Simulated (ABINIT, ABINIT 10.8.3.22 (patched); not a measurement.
## A GW run on MgS (F-43m) in ABINIT, with inputs changed

What do changed inputs do to GW on MgS (F-43m)?

Main program and level: ABINIT 10.8.3.22 (patched build); LDA and many-body steps on it, plane waves.

### Step 1. The structure

It takes space group F-43m (No. 216, cubic). Conventional cell: a = 5.666 Å, b = 5.666 Å, c = 5.666 Å, α = 90.00°, β = 90.00°, γ = 90.00°. Mg has 4 S at 2.45 Å nearest. Nearest to S lie 4 Mg at 2.45 Å. Farther neighbours and most contacts between anions are not listed.

Structure file:

```cif
data_structure
_symmetry_space_group_name_H-M 'F-43m'
_symmetry_Int_Tables_number 216
_cell_length_a 5.6662
_cell_length_b 5.6662
_cell_length_c 5.6662
_cell_angle_alpha 90.000
_cell_angle_beta 90.000
_cell_angle_gamma 90.000
_cell_volume 181.92
loop_
_atom_site_label
_atom_site_type_symbol
_atom_site_symmetry_multiplicity
_atom_site_Wyckoff_symbol
_atom_site_fract_x
_atom_site_fract_y
_atom_site_fract_z
_atom_site_occupancy
Mg1 Mg 4 a 0.00000 0.00000 0.00000 1
S1 S 4 c 0.25000 0.25000 0.25000 1
```

The cell and positions are those that the Materials Project relaxed with its own functionals (PBE, PBE+U or r2SCAN), kept fixed. This is not the form that MgS usually takes at ambient conditions.

### Step 2. Screening, 4×4×4 mesh, 42 bands, screening to 122.5 eV

This step: ABINIT 10.8.3.22 (patched build); RPA screening on LDA, plane waves, norm-conserving pseudopotentials.

The RPA dielectric matrix is built and inverted for each q.

run.abi

```
acell 3*1.0 Angstrom
rprim 
  -0.000000000000 2.833120046800 2.833120046800
  2.833120046800 -0.000000000000 2.833120046800
  2.833120046800 2.833120046800 -0.000000000000
ntypat 2
znucl 12 16
natom 2
typat 1 2
xred 
  0.000000000000 0.000000000000 0.000000000000
  0.750000000000 0.750000000000 0.750000000000
pp_dirpath "pseudos"
pseudos "Mg.upf, S.upf"
ecut 38
ngkpt 4 4 4
nshiftk 1
shiftk 0 0 0
kptopt 1
chksymbreak 0
istwfk *1
occopt 1
irdwfk 1
optdriver 3
nband 42
ecuteps 4.5
inclvkb 2
awtr 1
symchi 1
indata_prefix "in"
outdata_prefix "out"
tmpdata_prefix "tmp"
```

Started as:

```sh
$ abinit run.abi > log
```

The log of the run:

```text
.Version 10.8.3.22 of ABINIT. v10.8.2 released Aug 2026.

 Symmetries : space group F-4 3 m (#216); Bravais cF (face-center cubic)
[... echo of the input left out ...]
== DATASET  1 ==================================================================
-   mpi_nproc: 1, omp_nthreads: -1 (-1 if OMP is not activated)

--- !DatasetInfo
iteration_state: {dtset: 1, }
dimensions: {natom: 2, nkpt: 8, mband: 42, nsppol: 1, nspinor: 1, nspden: 1, mpw: 3479, }
cutoff_energies: {ecut:  38.0, pawecutdg:  -1.0, }
electrons: {nelect:   1.60000000E+01, charge:   0.00000000E+00, occopt:   1.00000000E+00, tsmear:   1.00000000E-02, }

 SCREENING: Calculation of the susceptibility and dielectric matrices

 Based on a program developped by R.W. Godby, V. Olevano, G. Onida, and L. Reining.
 Incorporated in ABINIT by V. Olevano, G.-M. Rignanese, and M. Torrent.
.Using double precision arithmetic ; gwpc =  8

[... cell and pseudopotentials left out ...]
--------------------------------------------------------------------------------

 ==== K-mesh for the wavefunctions ====
 Number of points in the irreducible wedge :     8
[... list of points left out ...]
 Together with 24 symmetry operations and time-reversal symmetry
 yields    64 points in the full Brillouin Zone.

 ==== Q-mesh for the screening function ====
 Number of points in the irreducible wedge :     8
[... list of points left out ...]
 Together with 24 symmetry operations and time-reversal symmetry
 yields    64 points in the full Brillouin Zone.

 setmesh: FFT mesh size selected  =    27x   27x   27
          total number of points  =        19683

 vcoul_init : cutoff-mode = AUXILIARY_FUNCTION
 q-points for optical limit:   1
     1)      0.000010    0.000020    0.000030

- screening: taking advantage of time-reversal symmetry
- Maximum band index for partially occupied states nbvw = 8
- Remaining bands to be divided among processors   nbcw = 34
- Number of bands treated by each node ~34

 Number of electrons calculated from density =   16.0000; Expected =   16.0000
 average of density, n =  0.052131
 r_s =    1.6606
 omega_plasma =   22.0244 [eV]

 calculating chi0 at frequencies [eV] :
  1    0.000000E+00    0.000000E+00
  2    0.000000E+00    2.202444E+01

--------------------------------------------------------------------------------
  q-point number  1        q = ( 0.000000, 0.000000, 0.000000) [r.l.u.]
--------------------------------------------------------------------------------
[... chi0 elements left out ...]
 For q-point:  0.000010 0.000020 0.000030
  dielectric constant =   4.3681
  dielectric constant without local fields =   5.1463

  Average fulfillment of the sum rule on Im[epsilon] for q-point    1 :     40.27  [%]
[... wings left out ...]
  q-point number  2        q = ( 0.250000, 0.000000, 0.000000) [r.l.u.]
--------------------------------------------------------------------------------
[... chi0 elements left out ...]
  Average fulfillment of the sum rule on Im[epsilon] for q-point    2 :     51.38  [%]

 [... 6 further q-points ...]
```

Elapsed: 13 s, on 1 MPI rank of Arm Neoverse V2, shared host; peak memory 0.19 GiB.

This step gave:

```yaml
eps_infinity_with_local_fields_on_this_mesh_along_the_program_s_q_direction: 4.368
the_same_without_local_fields: 5.146
plasma_frequency: 22.02 eV
plane_waves_in_the_screening_matrix: 137
```

Local fields lower ε∞ by 15 %. On a Γ-centred mesh this coarse the value itself is usually too large, while a short band sum pulls it down.

### Step 3. Base

The self-energy is evaluated for the states that the input lists, and the levels follow from it, in one-shot runs by the linearised quasiparticle equation.

This step: G0W0 on LDA, plane waves, norm-conserving pseudopotentials.

Changes to run.abi since step 2:

```diff
@@ -23,8 +23,15 @@
 irdwfk 1
-optdriver 3
+optdriver 4
 nband 42
+gwcalctyp 0
+ecutsigx 38
+symsigma 1
+nkptgw 1
+kptgw 
+  0.0000000000 0.0000000000 0.0000000000
+bdgw 
+  6 12
 ecuteps 4.5
-inclvkb 2
-awtr 1
-symchi 1
+irdscr 1
+ppmodel 1
 indata_prefix "in"
```

Started as:

```sh
$ abinit run.abi > log
```

The log of the run:

```text
.Version 10.8.3.22 of ABINIT. v10.8.2 released Aug 2026.

 Symmetries : space group F-4 3 m (#216); Bravais cF (face-center cubic)
[... echo of the input left out ...]
== DATASET  1 ==================================================================
-   mpi_nproc: 1, omp_nthreads: -1 (-1 if OMP is not activated)

--- !DatasetInfo
iteration_state: {dtset: 1, }
dimensions: {natom: 2, nkpt: 8, mband: 42, nsppol: 1, nspinor: 1, nspden: 1, mpw: 3479, }
cutoff_energies: {ecut:  38.0, pawecutdg:  -1.0, }
electrons: {nelect:   1.60000000E+01, charge:   0.00000000E+00, occopt:   1.00000000E+00, tsmear:   1.00000000E-02, }

 SIGMA: Calculation of the GW corrections

 Based on a program developped by R.W. Godby, V. Olevano, G. Onida, and L. Reining.
 Incorporated in ABINIT by V. Olevano, G.-M. Rignanese, and M. Torrent.
.Using double precision arithmetic ; gwpc =  8

[... cell and pseudopotentials left out ...]
--------------------------------------------------------------------------------

 ==== K-mesh for the wavefunctions ====
 Number of points in the irreducible wedge :     8
[... list of points left out ...]
 Together with 24 symmetry operations and time-reversal symmetry
 yields    64 points in the full Brillouin Zone.

 ==== Q-mesh for screening function ====
 Number of points in the irreducible wedge :     8
[... list of points left out ...]
 Together with 24 symmetry operations and time-reversal symmetry
 yields    64 points in the full Brillouin Zone.

 vcoul_init : cutoff-mode = AUXILIARY_FUNCTION
 q-points for optical limit:   1
     1)      0.000010    0.000020    0.000030
 setmesh: FFT mesh size selected  =    45x   45x   45
          total number of points  =        91125

 Number of electrons calculated from density =   16.0000; Expected =   16.0000
 average of density, n =  0.052131
 r_s =    1.6606
 omega_plasma =   22.0244 [eV]

 === KS Band Gaps ===
  >>>> For spin  1
   Minimum direct gap =   3.1654 [eV], located at k-point      :   0.0000  0.0000  0.0000
   Fundamental gap    =   3.1654 [eV], Top of valence bands at :   0.0000  0.0000  0.0000
                                       Bottom of conduction at :   0.0000  0.0000  0.0000
 SIGMA fundamental parameters:
 PLASMON POLE MODEL  1
 number of plane-waves for SigmaX                 3479
 number of plane-waves for SigmaC and W            137
 number of plane-waves for wavefunctions          3479
 number of bands                                    42
 number of independent spin polarizations            1
 number of spinorial components                      1
 number of k-points in IBZ                           8
 number of q-points in IBZ                           8
 number of symmetry operations                      24
 number of k-points in BZ                           64
 number of q-points in BZ                           64
 number of frequencies for dSigma/dE                 9
 frequency step for dSigma/dE [eV]                0.25
 number of omega for Sigma on real axis              0
 max omega for Sigma on real axis  [eV]           0.00
 zcut for avoiding poles [eV]                     0.10

 EPSILON^-1 parameters (SCR file):
 dimension of the eps^-1 matrix on file            137
 dimension of the eps^-1 matrix used               137
 number of plane-waves for wavefunctions          3479
 number of bands                                    42
 number of q-points in IBZ                           8
 number of frequencies                               2
 number of real frequencies                          1
 number of imag frequencies                          1

 matrix elements of self-energy operator (all in [eV])

 Perturbative Calculation

--- !SelfEnergy_ee
iteration_state: {dtset: 1, }
kpoint     : [   0.000,    0.000,    0.000, ]
spin       : 1
KS_gap     :    3.165
QP_gap     :    4.932
Delta_QP_KS:    1.767
data: !SigmaeeData |
     Band     E0 <VxcDFT>   SigX SigC(E0)      Z dSigC/dE  Sig(E)    E-E0       E
        6   1.305 -12.870 -16.221   2.211   0.779  -0.283 -13.759  -0.889   0.416
        7   1.305 -12.870 -16.221   2.211   0.779  -0.283 -13.759  -0.889   0.416
        8   1.305 -12.870 -16.221   2.211   0.779  -0.283 -13.759  -0.889   0.416
        9   4.470  -9.360  -5.069  -3.216   0.817  -0.224  -8.481   0.878   5.348
       10   9.041 -10.175  -4.841  -3.623   0.809  -0.236  -8.791   1.383  10.425
       11   9.041 -10.175  -4.841  -3.623   0.809  -0.236  -8.791   1.383  10.425
       12   9.041 -10.175  -4.841  -3.623   0.809  -0.236  -8.791   1.383  10.425

== END DATASET(S) ==============================================================
================================================================================

 -outvars: echo values of variables after computation  --------
           etotal      0.0000000000E+00
            nband          42
             nkpt           8
          spgroup         216
 [... the other variables as echoed above ...]

 Calculation completed.
```

Elapsed: 3.9 s, on 1 MPI rank; peak memory 0.22 GiB.

Numbers from this step:

- G0W0 gap on the points computed: 4.932 eV
- starting gap on the mesh: 3.165 eV
- k of the valence top: 0, 0, 0
- k of the conduction bottom: 0, 0, 0
- Z at the valence top: 0.779
- Z at the conduction bottom: 0.817
- least direct G0W0 gap on the computed points: 4.932 eV

The gap on the mesh goes from 3.17 eV to 4.93 eV, a correction of +1.77 eV.

### Step 4. Coulomb singularity

Changes to run.abi since step 3:

```diff
@@ -36,2 +36,3 @@
 ppmodel 1
+gw_icutcoul 7
 indata_prefix "in"
```

Started as:

```sh
$ abinit run.abi > log
```

The log of the run:

```text
.Version 10.8.3.22 of ABINIT. v10.8.2 released Aug 2026.

 Symmetries : space group F-4 3 m (#216); Bravais cF (face-center cubic)
[... echo of the input left out ...]
== DATASET  1 ==================================================================
-   mpi_nproc: 1, omp_nthreads: -1 (-1 if OMP is not activated)

--- !DatasetInfo
iteration_state: {dtset: 1, }
dimensions: {natom: 2, nkpt: 8, mband: 42, nsppol: 1, nspinor: 1, nspden: 1, mpw: 3479, }
cutoff_energies: {ecut:  38.0, pawecutdg:  -1.0, }
electrons: {nelect:   1.60000000E+01, charge:   0.00000000E+00, occopt:   1.00000000E+00, tsmear:   1.00000000E-02, }

 SIGMA: Calculation of the GW corrections

 Based on a program developped by R.W. Godby, V. Olevano, G. Onida, and L. Reining.
 Incorporated in ABINIT by V. Olevano, G.-M. Rignanese, and M. Torrent.
.Using double precision arithmetic ; gwpc =  8

[... cell and pseudopotentials left out ...]
--------------------------------------------------------------------------------

 ==== K-mesh for the wavefunctions ====
 Number of points in the irreducible wedge :     8
[... list of points left out ...]
 Together with 24 symmetry operations and time-reversal symmetry
 yields    64 points in the full Brillouin Zone.

 ==== Q-mesh for screening function ====
 Number of points in the irreducible wedge :     8
[... list of points left out ...]
 Together with 24 symmetry operations and time-reversal symmetry
 yields    64 points in the full Brillouin Zone.

 vcoul_init : cutoff-mode = AUX_GB
 q-points for optical limit:   1
     1)      0.000010    0.000020    0.000030
 setmesh: FFT mesh size selected  =    45x   45x   45
          total number of points  =        91125

 Number of electrons calculated from density =   16.0000; Expected =   16.0000
[...]
number of q-points in BZ                           64
 number of frequencies for dSigma/dE                 9
 frequency step for dSigma/dE [eV]                0.25
 number of omega for Sigma on real axis              0
 max omega for Sigma on real axis  [eV]           0.00
 zcut for avoiding poles [eV]                     0.10

 EPSILON^-1 parameters (SCR file):
 dimension of the eps^-1 matrix on file            137
 dimension of the eps^-1 matrix used               137
 number of plane-waves for wavefunctions          3479
 number of bands                                    42
 number of q-points in IBZ                           8
 number of frequencies                               2
 number of real frequencies                          1
 number of imag frequencies                          1

 matrix elements of self-energy operator (all in [eV])

 Perturbative Calculation

--- !SelfEnergy_ee
iteration_state: {dtset: 1, }
kpoint     : [   0.000,    0.000,    0.000, ]
spin       : 1
KS_gap     :    3.165
QP_gap     :    4.938
Delta_QP_KS:    1.773
data: !SigmaeeData |
     Band     E0 <VxcDFT>   SigX SigC(E0)      Z dSigC/dE  Sig(E)    E-E0       E
        6   1.305 -12.870 -16.268   2.229   0.779  -0.284 -13.780  -0.910   0.394
        7   1.305 -12.870 -16.268   2.229   0.779  -0.284 -13.780  -0.910   0.394
        8   1.305 -12.870 -16.268   2.229   0.779  -0.284 -13.780  -0.910   0.394
        9   4.470  -9.360  -5.069  -3.234   0.816  -0.225  -8.497   0.863   5.333
       10   9.041 -10.175  -4.841  -3.641   0.808  -0.238  -8.807   1.368  10.409
       11   9.041 -10.175  -4.841  -3.641   0.808  -0.238  -8.807   1.368  10.409
       12   9.041 -10.175  -4.841  -3.641   0.808  -0.238  -8.807   1.368  10.409

== END DATASET(S) ==============================================================
================================================================================

 -outvars: echo values of variables after computation  --------
           etotal      0.0000000000E+00
            nband          42
             nkpt           8
          spgroup         216
 [... the other variables as echoed above ...]

 Calculation completed.
```

The job ended after 3.8 s (1 MPI rank; peak memory 0.22 GiB).

Numbers from this step:

```
G0W0 gap on the points computed              : 4.939 eV
starting gap on the mesh                     : 3.165 eV
k of the valence top                         : 0, 0, 0
k of the conduction bottom                   : 0, 0, 0
Z at the valence top                         : 0.779
Z at the conduction bottom                   : 0.816
least direct G0W0 gap on the computed points : 4.939 eV
```

Against G0W0 in ABINIT (4×4×4 mesh, 42 bands, screening to 122.5 eV, Godby-Needs plasmon pole), the gap moves by +0.007 eV.

### Step 5. Side by side

Times are wall times on 1 MPI rank of Arm Neoverse V2, shared host, good to a factor of about two. A run's time includes the screening step that it read.

| run | mesh | bands | screening cutoff (eV) | DFT gap (eV) | gap on the mesh (eV) | direct (eV) | ε∞ used | time |
| --- | --- | --- | --- | --- | --- | --- | --- | --- |
| base | 4×4×4 | 42 | 122.5 | 3.165 | 4.932 | 4.932 | 4.37 | 17 s |
| Coulomb singularity | 4×4×4 | 42 | 122.5 | 3.165 | 4.939 | 4.939 | 4.37 | 17 s |

### Step 6. What came out

- base: 4.932 eV
- Coulomb singularity: 4.939 eV
- known limits: not at the basis limit; coarse k mesh

What this shows: Coulomb singularity: +0.007 eV against base (keys changed: gw_icutcoul). Bands and cutoff are finite, so the gap is not at the basis limit. The miss can reach some tenths of an eV and take either sign; the mesh is an error of its own. In the G0W0 runs levels were corrected at 1 k point alone, so a gap called «on the mesh» is the least over those, and an edge elsewhere would be missed. The 4×4×4 mesh is coarse for this cell, which bears on the long-range parts of exchange and screening.

[Paths, hosts, dates, memory and timing lines, banners, echoed tables and standing remarks are left out of the program output.]

[Logs are printed without paths, hosts, clocks, repeated set-up lines and the standing remarks that a program may print on its own settings, such as how far it seeks lower states.]

[Runs of the session that timed out or met a known fault of the program may be left out.]

[Hosts, paths, dates, database ids (printed as entryN), source tags and the programs' standing remarks are cut or masked in the printed files.]

[G0W0 gaps are taken among the corrected bands and points alone; a level outside them can change the order at an edge.]

[Where the unnamed code stands beside ABINIT at settings called matched, ABINIT's density can come from a denser mesh and the files from another edition; pairs whose starting gaps differed by over 0.03 eV were left out, so agreement reads better than it is.]
